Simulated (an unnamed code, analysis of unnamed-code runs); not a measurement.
# Does the charge change how Be moves in Be2C (Fm-3m)?

Aim: compare the barrier of one jump in Be2C (Fm-3m) across charge states. The case: V_Be hop (3.1 Å), in a cell of 48 host atoms with 1 Be taken out.

Program: analysis of the unnamed code runs 0.2.0. Level of theory: migration barriers of one hop by charge state from climbing-image bands, PBE; no image-charge correction, which largely cancels along a path. Results are calculated unless marked as measured.

### Step 1. The starting structure

The cell holds 47 atoms: 31 Be and 16 C. Its edges and angles: a = 7.497 Å, b = 7.497 Å, c = 7.497 Å, α = 109.5°, β = 109.5°, γ = 109.5°. It derives from Be2C (space group Fm-3m). Nearest the centre at fractional (0.125, 0.375, 0.250): C38 at 1.08 Å, Be2 at 1.53 Å, Be21 at 1.53 Å, Be18 at 1.53 Å, C45 at 2.42 Å, C37 at 2.42 Å, C34 at 2.42 Å, C32 at 2.42 Å.

Structure file:

```xyz
47
Lattice="-4.3284 4.3284 4.3284 4.3284 -4.3284 4.3284 4.3284 4.3284 -4.3284" Properties=species:S:1:pos:R:3 pbc="T T T"
Be    1.0821    1.0821   -1.0821
Be    1.0821   -1.0821    1.0821
Be    5.4105    1.0821   -1.0821
Be    5.4105   -1.0821    1.0821
Be   -1.0821    1.0821    1.0821
Be    3.2463    3.2463   -1.0821
Be    3.2463   -1.0821    3.2463
Be    1.0821    5.4105   -1.0821
Be    1.0821    3.2463    1.0821
Be    1.0821    1.0821    3.2463
Be    1.0821   -1.0821    5.4105
Be   -1.0821    5.4105    1.0821
Be   -1.0821    3.2463    3.2463
Be   -1.0821    1.0821    5.4105
Be    3.2463    3.2463    3.2463
Be    3.2463    3.2463   -3.2463
Be    3.2463    1.0821   -1.0821
Be    3.2463   -1.0821    1.0821
Be    3.2463   -3.2463    3.2463
Be    1.0821    3.2463   -1.0821
Be    1.0821    1.0821    1.0821
Be    1.0821   -1.0821    3.2463
Be    5.4105    1.0821    1.0821
Be   -1.0821    3.2463    1.0821
Be   -1.0821    1.0821    3.2463
Be    3.2463    3.2463    1.0821
Be    3.2463    1.0821    3.2463
Be   -3.2463    3.2463    3.2463
Be    1.0821    5.4105    1.0821
Be    1.0821    3.2463    3.2463
Be    1.0821    1.0821    5.4105
C     0.0000    0.0000    0.0000
C     4.3284    2.1642   -2.1642
C     4.3284    0.0000    0.0000
C     4.3284   -2.1642    2.1642
C     2.1642    4.3284   -2.1642
C     2.1642    2.1642    0.0000
C     2.1642    0.0000    2.1642
C     2.1642   -2.1642    4.3284
C     0.0000    4.3284    0.0000
C     0.0000    2.1642    2.1642
C     0.0000    0.0000    4.3284
C     4.3284    2.1642    2.1642
C    -2.1642    4.3284    2.1642
C    -2.1642    2.1642    4.3284
C     2.1642    4.3284    2.1642
C     2.1642    2.1642    4.3284
```

The cell's shortest repeat is 7.5 Å.

### Step 2. The bands

Climbing-image bands with the unnamed code at the zone centre alone, on 4 threads of Arm Neoverse V1, shared host:

```csv
charge,moment (μB),images,iterations,energies along the band (eV),time
−2,0,3,10,"0.00, 1.43, 2.94, 1.43, 0.00",36 s
0,0,3,13,"0.00, 1.51, 2.87, 1.61, 0.00",57 s
−1,1,3,10,"0.00, 1.54, 2.90, 1.49, 0.00",2.1 min
```

### Step 3. Barriers and rates

Arrhenius rates with an assumed prefactor of 1e13 per second. The hop rate by temperature:

```csv
temperature (K),charge -2 (1/s),charge +0 (1/s),"charge -1, moment 1 (1/s)"
200,1.1e-61,3.7e-60,1.0e-60
300,4.8e-37,5.1e-36,2.2e-36
400,1.0e-24,6.0e-24,3.2e-24
600,2.2e-12,7.2e-12,4.7e-12
800,3.2e-6,7.8e-6,5.7e-6
1000,0.0160,0.0326,0.0252
```

### Step 4. Results

| Quantity | Value |
| --- | --- |
| barrier at charge minus 2 | 2.94 eV |
| barrier at charge 0 | 2.87 eV |
| barrier at charge minus 1, 1 μB | 2.90 eV |

The barrier is lowest at charge 0 (2.87 eV) and highest at −2 (2.94 eV). No image-charge correction is applied. The order of the top as a saddle was not checked for all atoms, so a bent path could be lower. What this leaves open: sampling at the zone centre alone can move energies of charged and open-shell states by tenths of an eV or more in cells of this size; periodic copies of the defect are only 7.5 Å apart.

[Logs are printed without paths, hosts, clocks, repeated set-up lines and the standing remarks that a program may print on its own settings, such as how far it seeks lower states.]

[Hosts, paths, dates, database ids (printed as entryN), source tags and the programs' standing remarks are cut or masked in the printed files.]
